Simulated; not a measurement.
**Rb2CdSe2O6 (R-3m): bands and screening cutoff converge together**

Can the band sum of G0W0 be converged at a fixed screening cutoff? A test on Rb2CdSe2O6 (R-3m).

Program: an electronic-structure code. Level of theory: G0W0 on PBE, plane waves, PAW; PAW set soft_1. Results are calculated unless marked as measured.

Report form: the programs' logs are mostly left out.

### 1. Starting point

Symmetry: R-3m, No. 166, trigonal system. Conventional cell: a = 5.750 Å, b = 5.750 Å, c = 19.669 Å, α = 90.00°, β = 90.00°, γ = 120.00°. Nearest to Rb lie 9 O at 2.94 to 3.09 Å. Nearest to Cd lie 6 O at 2.34 Å. Nearest to Se lie 3 O at 1.72 Å. Nearest to O lie 1 Se at 1.72 Å and 1 Cd at 2.34 Å and 3 Rb at 2.94 to 3.09 Å. Farther neighbours and most contacts between anions are not listed.

Geometry: measured cell, ions relaxed with PBE. The runs that relaxed it are not among those shown.

### 2. 150 empty bands, screening to 50 eV

G0W0 replaces the xc potential by the self-energy, built once from these orbitals. Only a window of levels is corrected, while the sums run over the empty bands that the input names. This step takes PAW set soft_1 files.

Input file input.yaml:

```yaml
crystal:
  lattice:
    - [2.87515, 1.6599686265, 6.5561666667]
    - [-2.87515, 1.6599686265, 6.5561666667]
    - [0.0, -3.3199372529, 6.5561666667]
  atoms:
    - { symbol: Rb, position: [0.8022665693, 0.8022665693, 0.8022665693] }
    - { symbol: Rb, position: [0.1977334307, 0.1977334307, 0.1977334307] }
    - { symbol: Cd, position: [0.0, 0.0, 0.0] }
    - { symbol: Se, position: [0.6258540386, 0.6258540386, 0.6258540386] }
    - { symbol: Se, position: [0.3741459614, 0.3741459614, 0.3741459614] }
    - { symbol: O, position: [0.7448088786, 0.27651698, 0.7448088786] }
    - { symbol: O, position: [0.7448088786, 0.7448088786, 0.27651698] }
    - { symbol: O, position: [0.27651698, 0.7448088786, 0.7448088786] }
    - { symbol: O, position: [0.2551911214, 0.72348302, 0.2551911214] }
    - { symbol: O, position: [0.72348302, 0.2551911214, 0.2551911214] }
    - { symbol: O, position: [0.2551911214, 0.2551911214, 0.72348302] }
kpoints:
  mp_grid: { grid: [2, 2, 2] }
hamiltonian:
  xc: pbe
  pseudopotentials: { kind: paw, paw: { folder: soft_1 } }
scf:
  occupations: { method: fixed }
gw:
  n_empty_bands: 150
  ecut_chi: 50
  qp_bands: [v3, c3]
  qp_kpoints: band_edges
  screening: { model: contour_deformation }
```

Command:

```sh
$ dft run input.yaml --threads 2 --pin off --max-ram 92160MiB --backend cuda --events-out ev --progress --plain --runs-dir out --devices 1 --max-vram 13GiB
```

Run time: 9.9 s. Hardware: 1 × NVIDIA H100 80GB HBM3 (shared by 6 runs) with 2 threads of AMD EPYC 7R13 (Zen 3), shared host; peak memory 1.2 GiB; 10 s of CPU time.

This step gave:

```
bands summed                                 : 203
RPA ε∞ on this mesh (eigenvalues)            : 2.680, 3.551, 3.551
plane waves in the screening matrix          : 163
q-points in the mesh                         : 8
G0W0 gap on the mesh                         : 5.849 eV
k of the valence top                         : 0, 0, -0.5
k of the conduction bottom                   : 0, 0, 0
starting gap on the mesh                     : 3.891 eV
Z at the valence top                         : 0.7727
Z at the conduction bottom                   : 0.8328
least direct G0W0 gap on the computed points : 6.004 eV
```

The gap on the mesh goes from 3.89 eV to 5.85 eV, a correction of +1.96 eV. Between the two edge states, bare exchange in place of the xc potential would open the gap by 9.63 eV, and correlation takes back 7.67 eV.

### 3. 783 empty bands, screening to 50 eV

input.yaml, as its differences from that of step 2:

```diff
@@ -25,3 +25,3 @@
 gw:
-  n_empty_bands: 150
+  n_empty_bands: 783
   ecut_chi: 50
```

The job ended after 11 s (1 × NVIDIA H100 80GB HBM3 (shared by 6 runs) with 2 threads; peak memory 1.5 GiB; 12 s of CPU time).

Numbers from this step:

* bands summed: 836
* RPA ε∞ on this mesh (eigenvalues): 2.689, 3.564, 3.564
* plane waves in the screening matrix: 163
* G0W0 gap on the mesh: 5.690 eV
* k of the valence top: 0, 0, -0.5
* k of the conduction bottom: 0, 0, 0
* starting gap on the mesh: 3.891 eV
* least direct G0W0 gap on the computed points: 5.831 eV

Against the run with 2×2×2 mesh, 150 empty bands, screening to 50 eV, PAW set soft_1 files, the gap moves by −0.16 eV.

### 4. 426 empty bands, screening to 100 eV

Bands and screening cutoff are moved together, since each hides the error of the other.

input.yaml, as its differences from that of step 3:

```diff
@@ -25,4 +25,4 @@
 gw:
-  n_empty_bands: 783
-  ecut_chi: 50
+  n_empty_bands: 426
+  ecut_chi: 100
   qp_bands: [v3, c3]
```

The job ended after 6.4 s (1 × NVIDIA H100 80GB HBM3 (shared by 6 runs) with 2 threads; peak memory 1.4 GiB).

The G0W0 gap on the mesh is 5.763 eV.

### 5. 2215 empty bands, screening to 100 eV

input.yaml, as its differences from that of step 4:

```diff
@@ -25,3 +25,3 @@
 gw:
-  n_empty_bands: 426
+  n_empty_bands: 2215
   ecut_chi: 100
```

Elapsed: 76 s, on 1 × NVIDIA H100 80GB HBM3 (shared by 6 runs) with 2 threads; peak memory 2.8 GiB.

The G0W0 gap on the mesh is 5.740 eV.

### 6. 150 empty bands, screening to 150 eV

input.yaml, as its differences from that of step 5:

```diff
@@ -25,4 +25,4 @@
 gw:
-  n_empty_bands: 2215
-  ecut_chi: 100
+  n_empty_bands: 150
+  ecut_chi: 150
   qp_bands: [v3, c3]
```

It took 12 s on 1 × NVIDIA H100 80GB HBM3 (shared by 6 runs) with 2 threads; peak memory 1.4 GiB; 9.3 s of CPU time.

The G0W0 gap on the mesh is 5.880 eV.

### 7. 783 empty bands, screening to 150 eV

input.yaml, as its differences from that of step 6:

```diff
@@ -25,3 +25,3 @@
 gw:
-  n_empty_bands: 150
+  n_empty_bands: 783
   ecut_chi: 150
```

Run time: 21 s. Hardware: 1 × NVIDIA H100 80GB HBM3 (shared by 6 runs) with 2 threads; peak memory 1.8 GiB.

The G0W0 gap on the mesh is 5.834 eV.

### 8. 1391 empty bands, screening to 220 eV

input.yaml, as its differences from that of step 7:

```diff
@@ -25,4 +25,4 @@
 gw:
-  n_empty_bands: 783
-  ecut_chi: 150
+  n_empty_bands: 1391
+  ecut_chi: 220
   qp_bands: [v3, c3]
```

It took 34 s on 1 × NVIDIA H100 80GB HBM3 (shared by 6 runs) with 2 threads; peak memory 2.7 GiB.

The G0W0 gap on the mesh is 5.886 eV.

### 9. 426 empty bands, screening to 300 eV

input.yaml, as its differences from that of step 8:

```diff
@@ -25,4 +25,4 @@
 gw:
-  n_empty_bands: 1391
-  ecut_chi: 220
+  n_empty_bands: 426
+  ecut_chi: 300
   qp_bands: [v3, c3]
```

Run time: 23 s. Hardware: 1 × NVIDIA H100 80GB HBM3 (shared by 6 runs) with 2 threads; peak memory 3.7 GiB; 23 s of CPU time.

The G0W0 gap on the mesh is 5.860 eV.

### 10. The grid

Start PBE, 2×2×2 mesh. Times are wall times on 1 × NVIDIA H100 80GB HBM3 (shared by 6 runs) with 2 threads of AMD EPYC 7R13 (Zen 3), shared host, good to a factor of about two.

```
cutoff (eV)  plane waves at q = 0  bands summed  gap (eV)  Σc valence (eV)  Σc conduction (eV)   time
         50                   163           203     5.849             3.92               -3.75  9.9 s
         50                   163           836     5.690             3.71               -4.12   11 s
        100                   419           479     5.763             3.68               -4.07  6.4 s
        100                   419          2268     5.740             3.54               -4.24   76 s
        150                   781           203     5.880             3.99               -3.65   12 s
        150                   781           836     5.834             3.50               -4.19   21 s
        220                  1389          1444     5.886             3.36               -4.28   34 s
        300                  2215           479     5.860             3.64               -4.02   23 s
```

### 11. Outcome

```
203 bands, 50 eV                   : 5.849 eV
836 bands, 50 eV                   : 5.690 eV
479 bands, 100 eV                  : 5.763 eV
2268 bands, 100 eV                 : 5.740 eV
203 bands, 150 eV                  : 5.880 eV
836 bands, 150 eV                  : 5.834 eV
1444 bands, 220 eV                 : 5.886 eV
479 bands, 300 eV                  : 5.860 eV
estimated limit along the diagonal : 5.96 eV
mesh and start                     : 2×2×2, PBE
```

What this shows: At 50 eV, going from 203 to 836 bands moves the gap by −0.16 eV. At 100 eV, going from 479 to 2268 bands moves the gap by −0.02 eV. At 150 eV, going from 203 to 836 bands moves the gap by −0.05 eV. At 203 bands, raising the cutoff from 50 to 150 eV moves it by +0.03 eV. At 836 bands, raising the cutoff from 50 to 150 eV moves it by +0.14 eV. At 479 bands, raising the cutoff from 100 to 300 eV moves it by +0.10 eV. Along the diagonal, where both rise together, the two highest rungs point to 5.96 eV. Gaps are over the mesh's points; an edge off the mesh would be missed. A low cutoff hides what high bands add, so a band series at one cutoff can look settled before the gap is. The 2×2×2 mesh is coarse for this cell (its supercell is 15 Å along the shortest edge). The RPA ε∞ on it, from the PBE start, is 2.67 and 3.49; such meshes misread the long-range screening, most where the gap is narrow. A d shell, filled or nearly so, lies near the gap. One-shot GW converges very slowly in bands there, not always from below, and on a semilocal start the gap tends to come out low; starts rich in exact exchange can overshoot instead. The many-body steps are scalar-relativistic: spin-orbit coupling is not in them.

[Paths, hosts, dates, memory and timing lines, banners, echoed tables and standing remarks are left out of the program output.]

[Logs are printed without paths, hosts, clocks, repeated set-up lines and the standing remarks that a program may print on its own settings, such as how far it seeks lower states.]

[Runs of the session that timed out or met a known fault of the program may be left out.]

[Cells called generated may have been cut or substituted from an entry of the Crystallography Open Database or the Materials Project.]

[Hosts, paths, dates, database ids (printed as entryN), source tags and the programs' standing remarks are cut or masked in the printed files.]
